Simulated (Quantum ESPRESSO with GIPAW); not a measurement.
# CaO (Lime): how strain moves the 17O line

GIPAW runs (PBEsol, plane-wave PAW from pslibrary 1.0.0 recipes, cutoffs 55 and 330 Ry, one 7×7×7 mesh for all shielding runs; Quantum ESPRESSO with GIPAW, a patched development version; no spin-orbit coupling, no macroscopic shape term) on CaO (Lime), space group Fm-3m before straining. The cell below is strained along the z axis of the cell given, with the other two held, and the atoms were let relax in pw.x at each strain but kept their fractional coordinates.

```
Ca O
1.0
     0.00000    2.40650    2.40650
     2.40650    0.00000    2.40650
     2.40650    2.40650    0.00000
Ca O
1 1
Direct
  0.00000 0.00000 0.00000
  0.50000 0.50000 0.50000
```

The cell is an entry of the Crystallography Open Database.

The bonds are those of O (atom 2; bound to Ca6). One row is withheld.

```tsv
strain (%)	mean bond (Å)	σ_iso Ca (ppm)	σ_iso O (ppm)	span O (ppm)
-2	2.3905	946.22	-168.03	17.5
-1.5	2.3945	948.10	-167.11	13.0
-1	2.3985	949.93	-166.24	8.5
0	2.4065	953.35	-164.49	0.0
+0.5	2.4105	?	?	?
+1	2.4145	956.61	-162.84	8.1
+2	2.4225	959.66	-161.25	15.9
```

**Task.** Fit σ_iso of O against strain, judge whether a straight line is enough, and predict the withheld row at +0.5 %.

1. With n = 6: Σx = -1.500, Σy = -989.96, Σx² = 12.2500, Σxy = 267.625.

2. Slope b = (nΣxy − ΣxΣy)/(nΣx² − (Σx)²) = 1.70 ppm per %, intercept a = (Σy − bΣx)/n = -164.57 ppm.

3. Residuals (run less line), in the order of the table: -0.07, +0.00, +0.03, +0.08, +0.03, -0.07 ppm. They bend in one sense; the largest is 1.2 % of the range of σ, so a line serves for most purposes and a parabola takes up the rest: σ = -164.50 + 1.695 x − 0.036 x², with residuals of 0.01 ppm or less.

4. At +0.5 % (inside the fitted range) the line gives -163.72 ppm and the parabola -163.66 ppm.

5. The run gives:

```tsv
strain (%)	mean bond (Å)	σ_iso Ca (ppm)	σ_iso O (ppm)	span O (ppm)
+0.5	2.4105	955.02	-163.65	4.1
```

Prediction less run: the line misses by -0.07 ppm, the parabola by -0.01 ppm. By the parabola, a strain of +1 % changes σ of O by +1.66 ppm and one of −1 % by -1.73 ppm; the mean slope is +1.70 ppm per %, or 2.1 ppm for 0.01 Å of mean bond length. The shift moves the opposite way, scaled by the slope of a reference line. Over the table σ of Ca goes from 946.22 to 959.66 ppm. Zero strain is the database's lattice, not this functional's rest cell, and neither cutoff nor mesh was tested for the slopes. The omitted shape term, common to all sites, changes with strain too. This build of gipaw.x prints that it is not audited and that its numbers are no references by themselves. 17O is quadrupolar, so a real line also moves with the field gradient, which is not computed here. pw.x warned of eigenvalues not converged in some cycles of these runs, which then met the threshold.

Measured cost of this study's runs, whether or not they are used above (PBEsol, CaO, 2 atoms, k-mesh 7×7×7, cutoff 55 Ry), all on 4 MPI ranks of Arm Neoverse V1, shared host:

| program | run | runs | wall time |
| --- | --- | --- | --- |
| Quantum ESPRESSO's pw.x | SCF | 7 | 13 to 23 s each |
| Quantum ESPRESSO's gipaw.x | NMR shieldings | 7 | 27 to 53 s each |

Each time is that of one step. Some steps read the files of earlier runs, which need not all be listed here.

[Banner, clock, file and message-heading lines were taken out of the pw.x and gipaw.x logs.]

[Logs are printed without paths, hosts, clocks, repeated set-up lines and the standing remarks that a program may print on its own settings, such as how far it seeks lower states.]

[Hosts, paths, dates, database ids (printed as entryN), source tags and the programs' standing remarks are cut or masked in the printed files.]

[This study's Quantum ESPRESSO runs used a patched development version (8.0dev).]
